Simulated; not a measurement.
# Charge state −1 of Ag_Zn in ZnO (P6_3mc), part 2 of 2

Wanted: the geometry of Ag_Zn at charge −1 in ZnO (P6_3mc), and the states that it brings. We take a cell of 72 host atoms with 1 Zn taken out and 1 Ag put in.

Plane-wave PAW DFT, r2SCAN; relaxation and single points of a defect supercell at fixed charge in a uniform background.

So far: Starting point; Relaxing the atoms, r2SCAN.

## Step 3: Single point

Level of this step: plane-wave PAW DFT, r2SCAN; single point of a charged defect supercell on the structure relaxed with r2SCAN; PAW set soft_1.

The relaxed structure is kept and the sampling changed to a 2×2×2 shifted mesh. This run also reports how far each state near the gap is spread.

The sampling is now a 2×2×2 shifted mesh.

Input file qm1.point/input.yaml:

```yaml
crystal:
  checkpoint: "../qm1.relax.run"
  host: checkpoint
total_charge: -1
basis:
  ecutwfc: 500
  xc_grid: 2
hamiltonian:
  xc: r2scan
  pseudopotentials: { kind: paw, paw: { folder: soft_1 } }
kpoints:
  mp_grid: { grid: [2, 2, 2], shift: [0.5, 0.5, 0.5] }
scf:
  occupations: { method: fermi_dirac, width: 0.01 }
  max_iter: 100
output:
  forces: true
  eigenvalues: true
  charged_corrections:
    epsilon: [5.3, 5.3, 5.34]
    static_epsilon: [10.07, 10.07, 10.93]
    defect_position: [0.444444, 0.555556, 0.500209]
  eigenstates: { localisation: true }
  populations: true
  band_densities: [{ bands: [v1, v1] }, { bands: [c1, c1] }]
  write_density: true
  write_potential: true
  volumetric_format: npy
checkpoint:
  read: "../qm1.relax.run"
  write: "../qm1.point.run"
  compress: false
  write_wavefunctions: false
  write_every: 100000
```

Command:

```sh
dft run input.yaml --threads 8 --pin off --max-ram 15073MiB --backend cpu --events-out ev --progress --plain --runs-dir out
```

Numbers of over 12 decimals in the logs are rounded to 6 here.

What it wrote:

```text
[...]
crystal.checkpoint: the structure is that of <dir>, a `relax` run, at its step 6: its result, under r2scan at a charge of -1 e; 72 atoms read, 0 with a starting moment; crystal.structure_sha256 for this input is
[...]
Crystal: 72 atoms, lattice volume = 850.248 Å³
Basis set: ecut = 500 eV, 21561 PW (Γ), exchange–correlation on 144×144×160 points (8 copies of the dense FFT grid, shifted against one another)
Bands: 400, of which v1, the nominal top of the filled ones, is band 328 counted from 1 (327 counted from 0)
Symmetry: 1 space group operations
[...]
k-points: 4 of 8 (time reversal used)
[...]
Stability of the state it starts from, as read at its close in the unpolarized treatment: not read negative (Ritz values of 1 − χ₀K, real part plus size of imaginary part, from 1.0 to 1.1, by its mixing steps under no symmetry)
[...]
SCF iter   7: F=-144484.178284 eV  HF=-144484.178284 eV  |F-HF|=5.66e-8  |Δ(HF+E_count)|=   1.21e-8  Δρ=3.46e-6  dr2=7.94e-8  dr2_τ=7.84e-9  ethr=1.52e-11  ⟨swp⟩=10.2  Hψ=11821  notcnv=0
SCF 1 converged in 7 iterations: F = -144484.178284 eV  dr2 = 7.94e-8
[...]
SCF converged after 7 iterations
Free energy (F): -144484.178284 eV
[...]
Internal energy: -144484.178284 eV  (E = F + TS)
E sigma→0 (E₀):  -144484.178284 eV
Fermi energy:    8.361886 eV
[...]
--- Forces (eV/Å), atoms counted from 1 ---
  atom   1  Zn    -0.01298263     0.00737693     0.00279034
  atom   2  Zn     0.00743272    -0.01111790     0.00803399
  [... 3 atoms left out ...]
  atom   6  Zn     0.00788438    -0.00644799     0.00327268
  [... 4 atoms left out ...]
  atom  11  O     -0.01105991     0.01273434    -0.01860933
  [... 18 atoms left out ...]
  atom  30  Zn     0.01005396    -0.00883098     0.00761130
  [... 4 atoms left out ...]
  atom  35  O      0.00609231    -0.00333499    -0.01256735
  [... 2 atoms left out ...]
  atom  38  Ag     0.02646782    -0.01099132     0.02913557
  [... 1 atom left out ...]
  atom  40  O     -0.01008061     0.00462568     0.01595087
  [... 2 atoms left out ...]
  atom  43  O     -0.01707731    -0.00026472    -0.01994963
  [... 2 atoms left out ...]
  atom  46  Zn     0.01352293    -0.00350909     0.00439567
  [... 15 atoms left out ...]
  atom  62  Zn     0.00979874    -0.00453949     0.00674337
  [... 7 atoms left out ...]
  atom  70  Zn     0.01287989    -0.00141335     0.00797122
  [... 2 atoms left out ...]
  max |Σ_I F_I| component: 2.76e-2 eV/Å
[...]
F Makov-Payne    = n/a  (the rows are of the electrons' constant alone; dft place-levels tells what screens the charge)
[...]
--- Band table (eV) ---
[...]
[... further k-points left out ...]
--- Löwdin populations: 72 sites ---
  site symbol       q [e]
     0     Zn     10.5208
     1     Zn     10.5193
  [... 3 atoms left out ...]
     5     Zn     10.5141
  [... 4 atoms left out ...]
    10      O      7.2960
  [... 18 atoms left out ...]
    29     Zn     10.5143
  [... 4 atoms left out ...]
    34      O      7.2982
  [... 2 atoms left out ...]
    37     Ag     18.4018
  [... 1 atom left out ...]
    39      O      7.2872
  [... 2 atoms left out ...]
    42      O      7.2963
  [... 2 atoms left out ...]
    45     Zn     10.5145
  [... 15 atoms left out ...]
    61     Zn     10.5142
  [... 7 atoms left out ...]
    69     Zn     10.5141
  [... 2 atoms left out ...]
  spilling = 0.009159 (of n_electrons = 656.000000)
--- Band densities, each state counted as filled ---
  window                                       electrons  max residual (eV)  cut levels
  bands: [v1, v1]                               2.000000             3.0e-9           0
  bands: [c1, c1]                               2.000000             1.4e-4           0
```

Wall time 2.1 min (8 threads of Arm Neoverse V1, shared host); peak memory 7.6 GiB.

Under r2SCAN at a 2×2×2 shifted mesh the largest force component on this structure is 0.03 eV/Å.

States next to the filling edge at the first k-point, on the run's own zero (eigenstates.tsv). The participation number counts the atoms that a state is spread over, of 72; bands count from 0.

| spin | band | energy (eV) | occupation | participation | largest share on | share |
| --- | --- | --- | --- | --- | --- | --- |
| both | 322 | 6.752 | 2.00 | 42.4 | Ag38 | 0.10 |
| both | 323 | 6.826 | 2.00 | 37.1 | Ag38 | 0.11 |
| both | 324 | 6.890 | 2.00 | 17.6 | Ag38 | 0.17 |
| both | 325 | 7.383 | 2.00 | 4.0 | Ag38 | 0.45 |
| both | 326 | 7.428 | 2.00 | 4.2 | Ag38 | 0.44 |
| both | 327 | 7.565 | 2.00 | 5.0 | Ag38 | 0.38 |
| both | 328 | 9.686 | 0.00 | 70.4 | Ag38 | 0.02 |
| both | 329 | 10.545 | 0.00 | 57.0 | Ag38 | 0.04 |
| both | 330 | 10.577 | 0.00 | 59.1 | Zn29 | 0.03 |
| both | 331 | 10.859 | 0.00 | 69.5 | O36 | 0.02 |
| both | 332 | 11.467 | 0.00 | 56.2 | Ag38 | 0.03 |

Under r2SCAN at the first k-point of a 2×2×2 shifted mesh, the highest filled state is spread over 5 of 72 atoms, and the lowest empty one, 2.12 eV above it, is spread over 70 of 72 atoms.

Löwdin populations of the atoms near the centre, and their excess over far atoms of the same element, which can also hold differences between inequivalent host sites (the log counts sites from 0):

| atom | distance from the centre (Å) | electrons | excess |
| --- | --- | --- | --- |
| Ag38 | 0.16 | 18.402 | - |
| O35 | 2.20 | 7.298 | -0.025 |
| O43 | 2.23 | 7.296 | -0.027 |
| O11 | 2.24 | 7.296 | -0.027 |
| O40 | 2.42 | 7.287 | -0.036 |
| Zn62 | 3.22 | 10.514 | -0.006 |
| Zn30 | 3.22 | 10.514 | -0.006 |
| Zn70 | 3.23 | 10.514 | -0.006 |

Smooth density of the highest filled band in the ac plane at fractional y = 0.556, through the centre, with atoms of Zn and O and Ag within 0.45 Å of it.

Ten steps, logarithmic in the rise over the least value, from '_' (0.00 Å⁻³) to '@' (0.61 Å⁻³), each cell a mean:
```
______________________________________________________
______________________________________________________
______________________________________________________
______________________________________________________
______________________________________________________
____________________::------..________________________
____________________::======..________________________
________________________....__________________________
______________________________________________________
________________..::--::::==--::______________________
______..________::==**%%%%##++--..________..__________
__..==++--______..==%%@@@@%%**::..____..==++::________
__..----..____....--##%%####==....______----::________
____________......__::::..::____....__________________
______________....______________..____________________
______________________________________________________
______________________________________________________
______________________________________________________
______....____________......____________..____________
____......__________..::::::____________......________
______________________________________________________
______________________________________________________
______________________________________________________
______________________________________________________
```
Columns run along a (9.7 Å), rows up along c (10.4 Å). Atoms in or near the plane, at fractional coordinates: Zn at (0.11, 0.00), O at (0.11, 0.19), Zn at (0.11, 0.50), O at (0.11, 0.69), Zn at (0.44, 0.99), O at (0.44, 0.18), Ag at (0.44, 0.52), O at (0.45, 0.73), Zn at (0.78, 0.00), O at (0.78, 0.19), Zn at (0.78, 0.50), O at (0.78, 0.69).

Smooth density of the lowest empty band in the ac plane at fractional y = 0.556, through the centre, with atoms of Zn and O and Ag within 0.45 Å of it.

Ten steps, logarithmic in the rise over the least value, from '_' (0.05 × 1e-2 Å⁻³) to '@' (4.46 × 1e-2 Å⁻³), each cell a mean:
```
::::--==::::..__..::::--==::::..____..::--==::::..____
..--------::______..::::::--::..____..::------::..____
::--====--::......::::------::......::----==--::......
----------------::::::::::::::::----------------------
--::....::--====--::..----::::--====--::....::--======
--..----::..--==--::--####**::::====::..--==::..--====
..==##%%**..::----..++@@@@%%--::----..==##%%**::::==--
..++%%@@##::::----..::####++..::----..++%%@@##--::----
..::++**==..::--==--........::--==--::::++**==..::----
--::......----======------==========--::......::------
----::::--========--::==++----====--==--::::----------
::::==++::----::::::::**##==..::::::--::==++----::..::
....::==::::..__....::++++::....__....::--==......____
__::::--::..______::==++++==::..____..::::::::..______
..::----::::..__..::--======--....__..::----::::..____
::::::::::::::::::--------------::::::::::::::::::::::
--::......::--------::....::----------::......::--====
::..::--....--====::__::::....--==--::..::--....--==--
__==##%%**..::----..--####**..::----..--##%%**::..----
__++%%@@**....--::..==%%@@##::..--::..==%%@@##--..::::
__::++**==__::::::..::****==....::::..::++**==....::::
::........::::--::::........::::----::........::------
----::::::------------::..::----::------::::::--------
--::==++::--::::::--::--==::--::..::::::==++------::::
```
Columns run along a (9.7 Å), rows up along c (10.4 Å). Atoms in or near the plane, at fractional coordinates: Zn at (0.11, 0.00), O at (0.11, 0.19), Zn at (0.11, 0.50), O at (0.11, 0.69), Zn at (0.44, 0.99), O at (0.44, 0.18), Ag at (0.44, 0.52), O at (0.45, 0.73), Zn at (0.78, 0.00), O at (0.78, 0.19), Zn at (0.78, 0.50), O at (0.78, 0.69).

Electrostatic potential energy in the ac plane at fractional y = 0.556, through the centre, with atoms of Zn and O and Ag within 0.45 Å of it. With pseudopotentials it is smooth inside the atoms' cores, unlike the true potential.

Values in eV, 13 rows by 16 columns, each cell a mean:
```
  0 -31 -27   4  10   6 -27 -38  -9  10  10  -9 -34 -18   8  10
 10   9   9  11  11  11   8   7  10  11  11  10   8  10  11  11
  9  11  11   9   6   9   3  -4   8   7   7  10  10  11   8   6
  6 -21 -18   7   5   8 -16 -31  -1   6   6  -1 -25  -8   6   4
  9 -14 -11  10  11  11   7   3  10  11  11   3 -18  -3  10  10
  5 -17 -14   6  11   5 -11 -12  -3  10  10  -3 -20  -6   9  11
 -6 -45 -42  -2  11   2 -13  -8  -8  10   9 -23 -48 -30   7  10
  8  -6  -4   9  12  11   3   1   8  12  11   4  -8   1  10  11
 10  11  11  11  10  11  12  12  11  10  10  11  11  11  10   9
  8   0   2   8   2   7   6   1   8   3   4   8  -2   5   6   2
  5 -30 -24   8   7   8 -17 -32  -1   8   8  -3 -33 -14   9   8
 10  -2   0  10  11  11   4  -3   9  11  11   7  -5   4  11  11
 -5 -41 -36   1  11   6 -26 -38  -9  10   9 -17 -44 -28   7  10
```
Columns run along a (9.7 Å; values clipped at the 3rd and 97th percentile), rows up along c (10.4 Å). Atoms in or near the plane, at fractional coordinates: Zn at (0.11, 0.00), O at (0.11, 0.19), Zn at (0.11, 0.50), O at (0.11, 0.69), Zn at (0.44, 0.99), O at (0.44, 0.18), Ag at (0.44, 0.52), O at (0.45, 0.73), Zn at (0.78, 0.00), O at (0.78, 0.19), Zn at (0.78, 0.50), O at (0.78, 0.69).

From the caveats of place-levels on the r2SCAN run of this state at a 2×2×2 shifted mesh, each cut to its opening words:

- charge −1: it parts from the run at its places by a charge that spreads by about 1.6 Å along one vector (1.5 Å or more is wide), by its potential at epsilon [5.3, 5.3, [...]

## Step 4: Outcome

| Quantity | Value |
| --- | --- |
| charge | −1 |
| total moment | none, the run has no spin polarisation |
| energy gained in the first finished relaxation of this state as set up | 3.65 eV, from the randomly displaced start |
| largest displacement from the ideal sites | 0.45 Å |
| neighbours of Ag38 | O 2.26, O 2.27, O 2.28, O 2.30, Zn 3.11, Zn 3.12, Zn 3.16 Å |
| move of Ag38 off its site | 0.17 Å |
| highest filled state at the first k-point | spread over 5 of 72 atoms |
| lowest empty state at the first k-point | 2.12 eV above it, spread over 70 of 72 atoms |

What this shows: At charge −1 the cell relaxes by 3.65 eV from its start (a figure that depends in part on that start) in its first finished relaxation; after the last one (r2SCAN) atoms stand up to 0.45 Å from the ideal sites; at the first k-point the highest filled state is spread over 5 of 72 atoms and the lowest empty one lies 2.12 eV above it. place-levels (r2SCAN) holds charge −1 at 0 μB, and puts (0/−1) at 0.53 eV above the valence top, with a gap of 1.23 eV. The energy fell by 3.653 eV from the randomly displaced start; against the sites as typed, O40 ends farthest off, by 0.45 Å, once the mean shift is taken out. Against a neutral run at the same places, place-levels reads the difference in charge as wide (1.59 Å where it is widest against the cell, wide from 1.46 Å); the carrier so read can be that of either run. Limits: r2SCAN makes the gap too small and tends to spread out bound carriers; spin–orbit coupling, which can matter with heavy atoms, is left out.

[Logs are printed without paths, hosts, clocks, repeated set-up lines and the standing remarks that a program may print on its own settings, such as how far it seeks lower states.]

[Hosts, paths, dates, database ids (printed as entryN), source tags and the programs' standing remarks are cut or masked in the printed files.]

[A defect's name tells the site on which it was built; relaxed atoms can leave that site.]

[For some hosts the program warned that the k-mesh of the response run may be too coarse for force constants and the static dielectric constant; such warnings are not shown here.]
